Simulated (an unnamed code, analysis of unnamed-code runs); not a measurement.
# AlN (F-43m): F_N, q = −1, part 2 of 2

Aim: the structure, spin and electronic states of F_N in AlN (F-43m) with charge −1. The model is a cell of 54 host atoms with 1 N taken out and 1 F put in.

unnamed code; plane-wave PAW DFT, PBE; relaxation and single points of a defect supercell at fixed charge in a uniform background.

So far: The starting structure; Relaxing the atoms, PBE.

### 2. Relaxing the atoms, PBE (continued)

Level of this step: plane-wave PAW DFT, PBE; relaxation of all atoms of a defect supercell at fixed charge in a uniform background; PAW set soft_1 (unnamed code).

The steps of the relaxation:

| step | energy less that of the first step (eV) | largest force component (eV/Å) |
| --- | --- | --- |
| 1 | 0.0000 | 3.0384 |
| 2 | -1.5277 | 1.6198 |
| 3 | -2.2954 | 0.6629 |
| 4 | -2.6937 | 0.6234 |
| 5 | -2.7760 | 0.8288 |
| 6 | -2.8768 | 0.1894 |
| 7 | -2.9064 | 0.3508 |
| 8 | -2.9606 | 0.3356 |
| 9 | -3.0195 | 0.4984 |
| 10 | -3.0674 | 0.5972 |
| 11 | -3.1240 | 0.1251 |
| 12 | -3.1158 | 0.3005 |
| 13 | -3.1300 | 0.0597 |
| 14 | -3.1308 | 0.0359 |
| 15 | -3.1310 | 0.0090 |
| 16 | -3.1310 | 0.0090 |

Relaxation step 12 was tried and not accepted.

The atoms that moved most (Å, from the sites as typed, ahead of the random displacement, the mean shift of all atoms taken out):

```csv
atom,dx,dy,dz,length
F28,1.057,0.091,-0.089,1.064
Al29,0.295,0.236,-0.236,0.446
Al45,-0.095,-0.086,-0.032,0.132
Al27,-0.095,0.032,0.086,0.132
Al33,0.057,-0.084,0.084,0.132
N12,0.047,-0.045,-0.093,0.113
N30,0.047,0.093,0.045,0.113
N44,-0.064,-0.020,0.038,0.077
```

The largest force component ends at 0.0090 eV/Å, within the tolerance of 0.01 eV/Å. The energy fell by 3.13 eV, counted from the randomly displaced start.

Neighbours of F28 at the end:

| atom | distance (Å) |
| --- | --- |
| Al29 | 1.795 |
| Al33 | 1.806 |
| N30 | 2.509 |
| N12 | 2.510 |
| N34 | 2.601 |
| N16 | 2.602 |
| Al45 | 2.696 |
| Al27 | 2.697 |
| Al35 | 2.717 |
| Al17 | 2.718 |

### 3. Single point on the relaxed structure

Defect states can disperse in a cell of this size, so the energy is taken again at a 2×2×2 shifted mesh, on the relaxed structure. This run also reports how far each state near the gap is spread, and the spin density at the nuclei.

The sampling is now a 2×2×2 shifted mesh.

File qm1_M1.point/input.yaml:

```yaml
crystal:
  checkpoint: "../qm1_M1.relax_smeared.run"
  host: checkpoint
total_charge: -1
basis:
  ecutwfc: 420
  xc_grid: 2
hamiltonian:
  xc: pbe
  pseudopotentials: { kind: paw, paw: { folder: soft_1 } }
kpoints:
  mp_grid: { grid: [2, 2, 2], shift: [0.5, 0.5, 0.5] }
magnetization:
  spin_polarized: true
  initial_magnetization: 1
  spin_locking: { lock_magnetization: hard }
scf:
  occupations: { method: fermi_dirac, width: 0.01 }
  max_iter: 80
output:
  forces: true
  eigenvalues: true
  charged_corrections:
    epsilon: 4.64
    static_epsilon: 8.51
    defect_position: [0.416667, 0.416667, 0.416667]
  eigenstates: { localisation: true }
  populations: true
  efg: {}
  band_densities: [{ bands: [v1, v1] }, { bands: [c1, c1] }]
  write_density: true
  write_potential: true
  volumetric_format: npy
checkpoint:
  read: "../qm1_M1.relax_smeared.run"
  write: "../qm1_M1.point.run"
  compress: false
  write_wavefunctions: false
  write_every: 100000
```

Run with:

```bash
dft run input.yaml --threads 4 --pin off --max-ram 7536MiB --backend cpu --events-out ev --progress --plain --runs-dir out
```

Numbers of over 12 decimals in the logs are rounded to 6 here.

What it wrote:

```text
[...]
crystal.checkpoint: the structure is that of <dir>, a `relax` run, at its step 16: its result, under pbe at a charge of -1 e; 54 atoms read, 0 with a starting moment; crystal.structure_sha256 for this input is
[...]
Crystal: 54 atoms, lattice volume = 575.972 Å³
Basis set: ecut = 420 eV, 11191 PW (Γ), exchange–correlation on 128×128×128 points (8 copies of the dense FFT grid, shifted against one another)
Bands: 164, of which v1, the nominal top of the filled ones, is band 110 counted from 1 (109 counted from 0)
Symmetry: 1 space group operations
[...]
k-points: 4 of 8 (time reversal used)
[...]
Starting moments: Σ|m| = 1 μB on 54 of 54 sites; this step starts from the density that it was given
[...]
SCF iter  10: F=-25362.958093 eV  HF=-25362.958093 eV  |F-HF|=3.64e-11  |Δ(HF+E_count)|=   2.30e-9  Δρ=1.50e-7 (↑1.34e-7 ↓1.50e-7)  dr2=2.67e-10  dr2_m=4.82e-11  M=1.000 μB ∫|m|=1.051 μB  ethr=1.04e-12  ⟨swp⟩=6.0  Hψ=4844  notcnv=0
SCF 1 converged in 10 iterations: F = -25362.958093 eV  dr2 = 2.67e-10
[...]
SCF converged after 10 iterations
Stability checked in part: among states of this total moment the steps that led to this state did not find it unstable. No probe was made; neither looks for a lower state of another moment (fixed_total_moment; see scf.lower_state_search)
Magnetization: 1.0000 μB (110.0000 up, 109.0000 down)
Absolute magnetization: 1.0523 μB (∫|ρ↑−ρ↓|, with the PAW one-centre terms)
[...]
Per-site moments (μB) at R_I (Å): [(0.00189478, 0.778712), (0.015671, 0.774088), (0.0020398, 0.774088), [... 51 left out ...]
Free energy (F): -25362.958093 eV
[...]
Internal energy: -25362.958093 eV  (E = F + TS)
E sigma→0 (E₀):  -25362.958093 eV
Fermi energy:    10.247807 (↑ 10.415012, ↓ 9.773937) eV
[...]
--- Forces (eV/Å), atoms counted from 1 ---
  atom   1  Al    -0.05699397    -0.05931435    -0.01680324
  atom   2  N     -0.02811940    -0.04164345     0.14458525
  [... 7 atoms left out ...]
  atom  10  N     -0.01165637    -0.00190276    -0.04480805
  [... 5 atoms left out ...]
  atom  16  N      0.01101744     0.10658124     0.01929000
  [... 7 atoms left out ...]
  atom  24  N      0.21584792    -0.03269408     0.04656521
  [... 2 atoms left out ...]
  atom  27  Al    -0.08172126     0.20304069     0.32582623
  atom  28  F     -0.11722292     0.03319299    -0.03959102
  atom  29  Al    -0.17648008    -0.22190198     0.22698641
  [... 3 atoms left out ...]
  atom  33  Al    -0.08421624    -0.02643898     0.02816195
  atom  34  N      0.01372446    -0.01960576    -0.10519690
  [... 10 atoms left out ...]
  atom  45  Al    -0.07932551    -0.32821307    -0.20599248
  atom  46  N     -0.01007945     0.05391845     0.00902560
  [... 8 atoms left out ...]
  max |Σ_I F_I| component: 9.61e-6 eV/Å
--- PAW observables at the nuclei: V_zz in 10²¹ V/m², potentials from the cell's mean, atoms counted from 1 ---
  [... 18 lines on atoms farther from the defect left out ...]
  atom  10  N  V_zz =    +1.058262   η = 0.1267   by run symmetry: allowed
            electrostatic potential = -516.180384 V   contact ρ = 1415.008534 e/Å³   contact ρ_s (e/Å³): all electrons +0.078269, valence +0.077185
  [... 10 lines on atoms farther from the defect left out ...]
  atom  16  N  V_zz =    -1.249485   η = 0.3066   by run symmetry: allowed
[...]
atom  24  N  V_zz =    +0.553809   η = 0.4284   by run symmetry: allowed
[...]
atom  27  Al V_zz =    +1.496826   η = 0.6522   by run symmetry: allowed
[...]
atom  28  F  V_zz =   +10.954728   η = 0.0924   by run symmetry: allowed
[...]
atom  29  Al V_zz =    +3.615452   η = 0.2418   by run symmetry: allowed
[...]
atom  33  Al V_zz =    +4.285015   η = 0.0959   by run symmetry: allowed
[...]
atom  34  N  V_zz =    -1.247115   η = 0.3231   by run symmetry: allowed
[...]
atom  45  Al V_zz =    +1.507472   η = 0.6581   by run symmetry: allowed
[...]
atom  46  N  V_zz =    +1.050911   η = 0.1250   by run symmetry: allowed
[...]
--- Charged-cell corrections in eV (Makov–Payne, q = -1.000 e, ε = 4.640 of the electrons, 8.510 with the ions) ---
[...]
E_corr1          = +0.538654  (monopole, q²α_M/2εL)
  F Makov-Payne    = n/a  (the rows are of the electrons' constant alone; dft place-levels tells what screens the charge)
[...]
--- Band table (eV; the first three rows and the last of 8) ---
[...]
[... further k-points left out ...]
--- Löwdin populations: 54 sites ---
  site symbol       q [e]    m [muB]
     0     Al      1.9634     0.0163
     1      N      6.0041     0.0236
  [... 7 atoms left out ...]
     9      N      5.9761     0.0024
  [... 5 atoms left out ...]
    15      N      6.0100     0.0029
  [... 7 atoms left out ...]
    23      N      5.9994     0.0242
  [... 2 atoms left out ...]
    26     Al      2.2708     0.0133
    27      F      7.4552     0.0023
    28     Al      1.9886     0.1545
  [... 3 atoms left out ...]
    32     Al      1.9616     0.0068
    33      N      6.0098     0.0025
  [... 10 atoms left out ...]
    44     Al      2.2697     0.0099
    45      N      5.9758     0.0016
  [... 8 atoms left out ...]
  spilling = 0.007762 (of n_electrons = 219.000000)
--- Band densities, each state counted as filled ---
  window                                       electrons  max residual (eV)  cut levels
  bands: [v1, v1]                    1.000000 + 1.000000             2.7e-4           0
  bands: [c1, c1]                    1.000000 + 1.000000             2.4e-4           0
```

It took 81 s on 4 threads of Arm Neoverse V1, shared host; peak memory 2.2 GiB; 5.1 min of CPU time.

Under PBE at a 2×2×2 shifted mesh the largest force component on this structure is 0.33 eV/Å, so it isn't at rest in these settings.

From eigenstates.tsv, first k-point; energies on the run's zero. The participation number counts the atoms that a state is spread over, of 54; bands count from 0.

```csv
spin,band,energy (eV),occupation,participation,largest share on,share
down,103,6.392,1.00,29.8,N34,0.06
down,104,6.425,1.00,27.2,N44,0.08
down,105,6.471,1.00,23.1,N12,0.10
down,106,6.619,1.00,27.0,N26,0.08
down,107,6.635,1.00,29.6,N48,0.06
down,108,8.929,1.00,8.8,Al45,0.21
down,109,10.854,0.00,30.5,Al29,0.10
down,110,11.109,0.00,38.2,Al45,0.08
down,111,11.204,0.00,48.8,Al33,0.04
down,112,11.267,0.00,43.7,Al27,0.05
down,113,11.674,0.00,37.1,Al45,0.07
up,104,6.417,1.00,26.9,N44,0.08
up,105,6.461,1.00,23.6,N12,0.09
up,106,6.612,1.00,26.5,N26,0.08
up,107,6.628,1.00,29.2,N48,0.06
up,108,8.896,1.00,8.9,Al45,0.21
up,109,10.096,1.00,15.4,Al29,0.17
up,110,11.038,0.00,36.5,Al45,0.09
up,111,11.134,0.00,47.1,Al33,0.04
up,112,11.200,0.00,44.9,Al33,0.05
up,113,11.583,0.00,41.2,Al45,0.06
up,114,11.659,0.00,45.7,Al27,0.05
```

Under PBE at the first k-point of a 2×2×2 shifted mesh, the highest filled state is spin up, spread over 15 of 54 atoms, and the lowest empty one, 0.76 eV above it, is spin down, spread over 30 of 54 atoms.

Löwdin populations of the atoms near the centre, and their excess over far atoms of the same element, which can also hold differences between inequivalent host sites (the log counts sites from 0):

```
atom  distance from the centre (Å)  electrons  excess
 F28                          1.06      7.455       -
Al27                          1.90      2.271   0.294
Al45                          1.90      2.270   0.293
Al33                          2.03      1.962  -0.015
Al29                          2.35      1.989   0.012
 N10                          3.05      5.976  -0.025
 N46                          3.06      5.976  -0.025
 N24                          3.10      5.999  -0.002
```

The atoms' spheres hold 0.19 of the 1 μB, none over 0.02 μB.

Contact couplings A = (2/3) μ0 ge μB gN μN ρs / (2S h), for each element's most abundant magnetic isotope:

```
atom  isotope  distance from the centre (Å)  contact spin density (e/Å³)  A (MHz)
Al29     27Al                          2.35                        0.573     99.0
 N30      14N                          3.21                        0.381     18.2
 N12      14N                          3.21                        0.374     17.9
 N24      14N                          3.10                        0.311     14.9
  N8      14N                          5.37                        0.295     14.1
  N2      14N                          5.36                        0.290     13.9
Al27     27Al                          1.90                       0.0785     13.6
 N20      14N                          5.36                        0.281     13.4
Al45     27Al                          1.90                       0.0512      8.8
Al41     27Al                          3.65                       0.0460      8.0
```

Spin density in the ac plane at fractional y = 0.417, through the centre, with atoms of N within 0.45 Å of it.

Ten even steps from '0' (-0.001 e/Å³) to '9' (0.051 e/Å³), each cell a mean:
```
00000000000000000000000000
00011100000000000000000000
00012210000000000000000000
11001220011000000000000000
03510110035100000000000000
01860000039200000000000000
10142000014201110000000001
10001000001100111000000001
11000000000000011000000001
00000000000000000000000000
00000000000000000000000000
00000000000000000000000000
00000000000000000000000000
00000000000000000000000000
00000000000000000000000000
00000000000000000000000000
10000000000000000000000001
11000000000000000000000001
11000000000000000000000001
00000000000000000000000000
00000000001000000001000000
01210000001100000001000000
12651000000000000000000000
00110000000000000000000000
```
Columns run along a (9.3 Å), rows up along c (9.3 Å). Atoms in or near the plane, at fractional coordinates: N at (0.08, 0.09), N at (0.09, 0.41), N at (0.07, 0.76), N at (0.42, 0.07), N at (0.42, 0.76), N at (0.76, 0.07), N at (0.75, 0.41), N at (0.75, 0.74).

Valence density in the ac plane at fractional y = 0.417, through the centre, with atoms of N within 0.45 Å of it. It is the smooth field of the valence electrons, not physical close to the nuclei.

Values in e/Å³, 13 rows by 16 columns, each cell a mean:
```
0.2 0.3 0.3 0.2 0.2 0.2 0.3 0.4 0.4 0.2 0.1 0.2 0.4 0.4 0.3 0.2
0.7 0.4 0.1 0.1 0.2 0.5 0.6 0.2 0.1 0.1 0.3 0.5 0.2 0.1 0.1 0.4
2.4 2.3 0.7 0.2 0.2 1.1 2.7 1.7 0.3 0.2 0.6 2.1 1.7 0.4 0.1 0.5
1.5 2.9 1.6 0.4 0.2 0.5 2.1 2.7 1.0 0.2 0.4 1.9 3.1 1.4 0.3 0.3
0.3 0.6 0.5 0.3 0.3 0.4 0.4 0.6 0.5 0.2 0.2 0.4 0.8 0.7 0.3 0.1
0.3 0.2 0.1 0.1 0.5 2.0 1.1 0.2 0.1 0.2 0.3 0.3 0.2 0.1 0.1 0.2
1.2 1.5 0.4 0.1 0.2 1.2 1.5 0.3 0.1 0.1 0.7 1.6 0.9 0.2 0.1 0.3
1.4 3.3 2.0 0.4 0.1 0.2 0.2 0.2 0.1 0.2 0.6 2.6 3.0 0.9 0.2 0.3
0.4 1.2 1.4 0.6 0.2 0.2 0.2 0.2 0.2 0.2 0.2 0.7 1.5 0.9 0.3 0.1
0.2 0.2 0.2 0.2 0.2 0.2 0.2 0.2 0.2 0.2 0.2 0.2 0.2 0.2 0.2 0.2
1.1 0.8 0.2 0.1 0.2 0.6 0.8 0.3 0.1 0.2 0.4 0.8 0.4 0.1 0.1 0.4
2.0 3.1 1.3 0.2 0.2 1.1 2.9 1.9 0.4 0.2 0.6 2.4 2.6 0.8 0.2 0.4
0.7 2.0 1.6 0.5 0.2 0.5 1.9 2.4 0.9 0.2 0.3 1.3 2.6 1.5 0.4 0.2
```
Columns run along a (9.3 Å), rows up along c (9.3 Å). Atoms in or near the plane, at fractional coordinates: N at (0.08, 0.09), N at (0.09, 0.41), N at (0.07, 0.76), N at (0.42, 0.07), N at (0.42, 0.76), N at (0.76, 0.07), N at (0.75, 0.41), N at (0.75, 0.74).

Electrostatic potential energy in the ac plane at fractional y = 0.417, through the centre, with atoms of N within 0.45 Å of it. With pseudopotentials it is smooth inside the atoms' cores, unlike the true potential.

Ten even steps from '0' (-41 eV) to '9' (11 eV), each cell a mean:
```
67999976668999866678999866
67899987668999986668999986
88899998888999998778999998
77899999977899999888999999
31379889851379999843699998
40038877850028999820169999
73127766774126877851038877
77668876678768866776458766
67999987679999866678999866
67899998668999986668999976
78899998536999998778999998
87899999744899999878999999
73379999987999999733799999
71017999999999999710179989
84004887899999878851058777
78646876679999866786468766
67999976667999866678999866
67899987667999976668999976
78999999777999998778999998
77899999988999999888999999
51379999953699999843699999
60027999840059999820169999
84116877871027877851038877
78767866677447866776458766
```
Columns run along a (9.3 Å; values clipped at the 3rd and 97th percentile), rows up along c (9.3 Å). Atoms in or near the plane, at fractional coordinates: N at (0.08, 0.09), N at (0.09, 0.41), N at (0.07, 0.76), N at (0.42, 0.07), N at (0.42, 0.76), N at (0.76, 0.07), N at (0.75, 0.41), N at (0.75, 0.74).

From the caveats of place-levels on the PBE run of this state at a 2×2×2 shifted mesh, each cut to its opening words:

- charge −1 (1 μB): it parts from the run at its places by a charge that spreads by about 1.7 Å along one vector (1.3 Å or more is wide), by its potential at epsilon 4.64, taken [...]
- charge −1 (1 μB): its alignment with the host at atomic sites is doubtful: the mean over the far sites moves by +0.0652 eV from their farther parts to their nearer, more than [...]
- charge −1 (1 μB): the host's ions (past the first shell or, of a walk that freed a part, those that it held) aren't shown at rest: they stand up to 0.121 Å off their sites, 1.13 [...]

### 4. Summary of results

| Property | Result |
| --- | --- |
| charge | −1 |
| total moment | 1.00 μB, locked in the input |
| energy gained in the first finished relaxation of this state as set up | 3.13 eV, from the randomly displaced start |
| largest displacement from the ideal sites | 1.06 Å |
| neighbours of F28 | Al 1.80, Al 1.81, N 2.51, N 2.51, N 2.60, N 2.60 Å |
| move of F28 off its site | 1.06 Å |
| highest filled state at the first k-point | spin up, spread over 15 of 54 atoms |
| lowest empty state at the first k-point | 0.76 eV above it, spin down, spread over 30 of 54 atoms |

In words: At charge −1 the cell relaxes by 3.13 eV from its start (a figure that depends in part on that start) in its first finished relaxation; after the last one (PBE) atoms stand up to 1.06 Å from the ideal sites; at the first k-point the highest filled state is spread over 15 of 54 atoms and the lowest empty one lies 0.76 eV above it. place-levels (PBE) holds charge −1 at 1 μB. The energy fell by 3.131 eV from the randomly displaced start; against the sites as typed, F28 ends farthest off, by 1.06 Å, once the mean shift is taken out. F28 ends 1.06 Å from where it was put, so the defect's name tells the start alone. Against a neutral run at the same places, place-levels reads the difference in charge as wide (1.70 Å where it is widest against the cell, wide from 1.32 Å); the carrier so read can be that of either run. Under PBE the spin or a carrier reads as spread out; as far as it is, those hyperfine couplings shrink as the cell grows and aren't those of a centre alone. Limits: PBE makes the gap too small and tends to spread out bound carriers; force components of up to 0.33 eV/Å remain in a run at the final settings.

[Logs are printed without paths, hosts, clocks, repeated set-up lines and the standing remarks that a program may print on its own settings, such as how far it seeks lower states.]

[Hosts, paths, dates, database ids (printed as entryN), source tags and the programs' standing remarks are cut or masked in the printed files.]

[A defect's name tells the site on which it was built; relaxed atoms can leave that site.]

[For some hosts the program warned that the k-mesh of the response run may be too coarse for force constants and the static dielectric constant; such warnings are not shown here.]
